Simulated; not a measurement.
**From J_ij to an ordering temperature, by hand: LiCoPO4**

The couplings of LiCoPO4 come from one DFT run. What ordering temperature do they give in mean field, and can the program's values be reproduced by hand?

Method: PBEsol with U = 3.5 eV on Co d; plane-wave spin-polarised DFT, collinear, default PAW files, exchange couplings from one run's states.

**What experiment says.**

For LiCoPO4, orthorhombic olivine (stoichiometric floating-zone crystal), “Probing magnetic order in LiMPO4, M = Ni, Co, Fe and lithium diffusion in LixFePO4” (2011, arxiv:1108.1946) gives, by muon spin relaxation: ordering temperature (Neel temperature) 21.72 ± 0.01 K [from a phenomenological order-parameter fit to muon precession frequencies].

In doubt: warnings of the run leave room for a lower electronic state (in some of the runs), so energies may not be the lowest and differences between runs may mislead; couplings from runs with rigid moments are approximate, which bears on exchange couplings and what follows from them.

## 1. Set-up

It takes space group Pnma (No. 62, orthorhombic). The conventional cell has a = 10.215 Å, b = 5.916 Å, c = 4.702 Å, α = 90.00°, β = 90.00°, γ = 90.00°. Li has 6 O at 2.06 to 2.17 Å nearest. Co has 6 O at 2.04 to 2.20 Å nearest. Nearest to P lie 4 O at 1.53 to 1.57 Å. Nearest to O lie 1 P at 1.53 Å and 2 Li at 2.14 Å and 1 Co at 2.18 Å. O has 1 P at 1.57 Å and 2 Li at 2.06 Å and 1 Co at 2.10 Å nearest. Nearest to O lie 1 P at 1.57 Å and 2 Co at 2.04 to 2.20 Å and 1 Li at 2.17 Å. Farther neighbours and most contacts between anions are not listed.

## 2. Given

Contents of input.yaml:

```yaml
crystal:
  lattice:
    - [10.2155, 0.0, 0.0]
    - [0.0, 5.9163, 0.0]
    - [0.0, 0.0, 4.7025]
  atoms:
    - { symbol: Li, position: [0.0, 0.0, 0.0] }
    - { symbol: Li, position: [0.5, 0.0, 0.5] }
    - { symbol: Li, position: [0.5, 0.5, 0.5] }
    - { symbol: Li, position: [0.0, 0.5, 0.0] }
    - { symbol: Co, position: [0.22136, 0.25, 0.5214], spin: 2.6 }
    - { symbol: Co, position: [0.27864, 0.75, 0.0214], spin: -2.6 }
    - { symbol: Co, position: [0.72136, 0.25, 0.9786], spin: 2.6 }
    - { symbol: Co, position: [0.77864, 0.75, 0.4786], spin: -2.6 }
    - { symbol: P, position: [0.4044, 0.25, 0.0814] }
    - { symbol: P, position: [0.0956, 0.75, 0.5814] }
    - { symbol: P, position: [0.9044, 0.25, 0.4186] }
    - { symbol: P, position: [0.5956, 0.75, 0.9186] }
    - { symbol: O, position: [0.405, 0.25, 0.7563] }
    - { symbol: O, position: [0.095, 0.75, 0.2563] }
    - { symbol: O, position: [0.905, 0.25, 0.7437] }
    - { symbol: O, position: [0.595, 0.75, 0.2437] }
    - { symbol: O, position: [0.0464, 0.25, 0.2888] }
    - { symbol: O, position: [0.4536, 0.75, 0.7888] }
    - { symbol: O, position: [0.5464, 0.25, 0.2112] }
    - { symbol: O, position: [0.9536, 0.75, 0.7112] }
    - { symbol: O, position: [0.3336, 0.0424, 0.2198] }
    - { symbol: O, position: [0.1664, 0.9576, 0.7198] }
    - { symbol: O, position: [0.8336, 0.4576, 0.2802] }
    - { symbol: O, position: [0.6664, 0.5424, 0.7802] }
    - { symbol: O, position: [0.6664, 0.9576, 0.7802] }
    - { symbol: O, position: [0.8336, 0.0424, 0.2802] }
    - { symbol: O, position: [0.1664, 0.5424, 0.7198] }
    - { symbol: O, position: [0.3336, 0.4576, 0.2198] }
magnetization:
  spin_polarized: true
kpoints:
  mp_grid: { grid: [4, 6, 6] }
  band_path:
    path:
      - [0.0, 0.0, 0.0]
      - [0.5, 0.0, 0.0]
      - [0.5, 0.5, 0.0]
      - [0.0, 0.0, 0.0]
      - [0.0, 0.0, 0.5]
      - [0.5, 0.5, 0.5]
      - [0.0, 0.5, 0.0]
    npoints: 11
hamiltonian:
  xc: pbesol
  hubbard:
    sites: [{ species: Co, l: d, u_eff: 3.5, starting_ns: occupation_matrices }]
scf:
  occupations: { method: fermi_dirac, width: 0.1 }
  lower_state_search: "off"
output:
  write_bands: true
  eigenstates:
    nscf_kmesh: { grid: [4, 6, 8] }
    top_band: c196
    exchange_couplings: { magnetic: [{ species: Co }] }
checkpoint:
  read: ground.run
```

Launch:

```bash
$ dft run input.yaml --threads 32 --pin off --max-ram 143360MiB --backend cuda --events-out ev --progress --plain --runs-dir out
```

Numbers of over 12 decimals in the logs are rounded to 6 here.

The log of the run:

```text
[...]
k-point 47 ↓: bands = ["-88.8420", "-88.8420", "-85.6195", "-85.6195", "-52.7822", "-52.7822", "-52.2423", "-52.2423", "-51.7226", "-51.7226", "-49.3358", "-49.3358", "-49.0709", "-49.0709", "-48.8751", "-48.8751", "-36.0056", "-36.0056", "-36.0056", "-36.0056", "-14.1674", "-14.1674", "-14.1533", "-14.1533", "-12.0224", "-12.0224", "-11.9998", "-11.9998", "-11.7316", "-11.7316", "-11.7099", "-11.7099", "-11.4215", [...]
Occupation matrices written to <dir>
[key lines of the parts left out:]
SCF converged after 13 iterations
```

Wall time 77 s (1 × NVIDIA GB200 with 32 threads of Arm Neoverse V2, shared host); peak memory 11 GiB; 14 min of CPU time.

This run about the antiferromagnetic state, at constrained moments, gave the couplings below. The convention is E = −Σ J_ij e_i·e_j over ordered pairs of unit vectors, so every pair counts twice and J > 0 favours parallel moments. The Co atoms that carry the moments see the same couplings, so one of them stands for all; s is +1 for neighbours whose moment is parallel in this state and −1 for opposed ones.

```csv
distance (Å),neighbours z,s,J (meV)
3.82,4,-1,-1.3
4.70,2,+1,0.0558
5.41,2,-1,-0.933
5.54,2,+1,0.0397
5.71,2,+1,0.00387
5.92,2,+1,-0.708
```

Shells beyond 5.92 Å are left out: from this cut on the running sum stays, over the next shells, within 2.5 % of the sum out to 10.2 Å, so closeness to the program's value is partly built in; the exercise shows the formula.

## 3. The molecular field

Replace the neighbours of one spin by their thermal mean, ⟨e_j⟩ = s_j m ẑ. Since each pair enters the energy twice, the spin feels E = −h e_z with h = 2 J₀ m and J₀ = Σ z s J. A classical unit vector in this field has m = L(h/k_BT), and the Langevin function starts as L(x) ≈ x/3. A solution with m ≠ 0 first appears where 2 J₀/(3 k_BT) = 1.

| distance (Å) | z × s × J | term (meV) | running J₀ (meV) | 2 J₀/3k_B (K) |
| --- | --- | --- | --- | --- |
| 3.82 | 4 × (-1) × (-1.3) | 5.2 | 5.2 | 40.2 |
| 4.70 | 2 × (+1) × (0.0558) | 0.112 | 5.31 | 41.1 |
| 5.41 | 2 × (-1) × (-0.933) | 1.87 | 7.18 | 55.5 |
| 5.54 | 2 × (+1) × (0.0397) | 0.0794 | 7.26 | 56.1 |
| 5.71 | 2 × (+1) × (0.00387) | 0.00774 | 7.26 | 56.2 |
| 5.92 | 2 × (+1) × (-0.708) | -1.42 | 5.85 | 45.2 |

With k_B = 0.08617 meV/K: T = 2 × 5.849 / (3 × 0.08617) = 45.2 K. The program, summing all shells, gives 45.6 K.

## 4. Energies of other orders

The energy of a collinear order is −Σ z s J a spin, with the signs s of that order. Summed by program over every pair out to 10.2 Å, against the free energies of self-consistent runs at a smearing of 0.1 eV (meV a magnetic atom, above «antiferro +−+−»; q in fractions of the reciprocal vectors of the smallest cell):

| typed order | from the couplings | self-consistent | largest moment (μB) |
| --- | --- | --- | --- |
| antiferro +−−+ | 3.95 | 3.93 | 2.56 |
| ferri +++− | 7.20 | 6.71 | 2.57 |
| antiferro ++−− | 10.6 | 9.56 | 2.57 |
| ferro ++++ | 14.2 | 13.4 | 2.57 |

## 5. Results

* J₀ from the table: 5.85 meV
* mean-field temperature by hand: 45.2 K
* mean-field temperature of the program: 45.6 K

In words: The table gives J₀ = 5.85 meV and a mean-field temperature of 45.2 K, 0.79 % from the program's value. Summed by distance, the neighbours at 3.82 Å support the order most, with 5.2 meV. The negative terms, 1 of 6, work against the order and lower J₀ by 1.42 meV together. The couplings miss the energies of the other orders by up to 11 %; leaving out the last 1 Å of pairs moves the sums by under 0.01 meV. Fluctuations lower the estimate: 26.4 K by Tyablikov, against 45.6 K in mean field.

What this leaves open: The temperatures are classical; the common factor (S+1)/S = 1.7 would raise each of them and widen every miss. In sibling runs with other settings (the kind of rotation, the Hubbard U, the functional and Hund's J; 7 of 7 at rigid moments) the mean-field temperature, where this order stays the lowest by its couplings, runs from 41.3 to 69.0 K; it is not, or not firmly, in 1 (U = 0). This exercise is set only for crystals whose listed pairs give the program's mean-field value within 4 %, so that agreement is no test of the method. Temperatures are for classical spins of fixed length. The cell is a database entry; whether it is the phase that this substance takes at low temperature was not checked, so the results belong to this structure alone. The program's own search for lower states was off in the run that this rests on.

Computed beside measured:

| quantity | measured | mean field, by hand | Tyablikov |
| --- | --- | --- | --- |
| ordering temperature (K) | 21.72 | 45.2 (+108.3 %) | 26.4 (+21.4 %) |

Measured values from arxiv:1108.1946 (2011).

Verdict: For the ordering temperature, of the levels listed nearest comes Tyablikov (+21.4 %) and farthest mean field, by hand (+108.3 %).

[Logs and program files are shortened in this print: banners, set-up blocks, solver, clock and traceback lines can be left out without a mark of their own.]

[Logs are printed without paths, hosts, clocks, repeated set-up lines and the standing remarks that a program may print on its own settings, such as how far it seeks lower states.]

[Hosts, paths, dates, database ids (printed as entryN), source tags and the programs' standing remarks are cut or masked in the printed files.]

[Where a cell is said to come from a database of computed structures, the database is the Materials Project.]
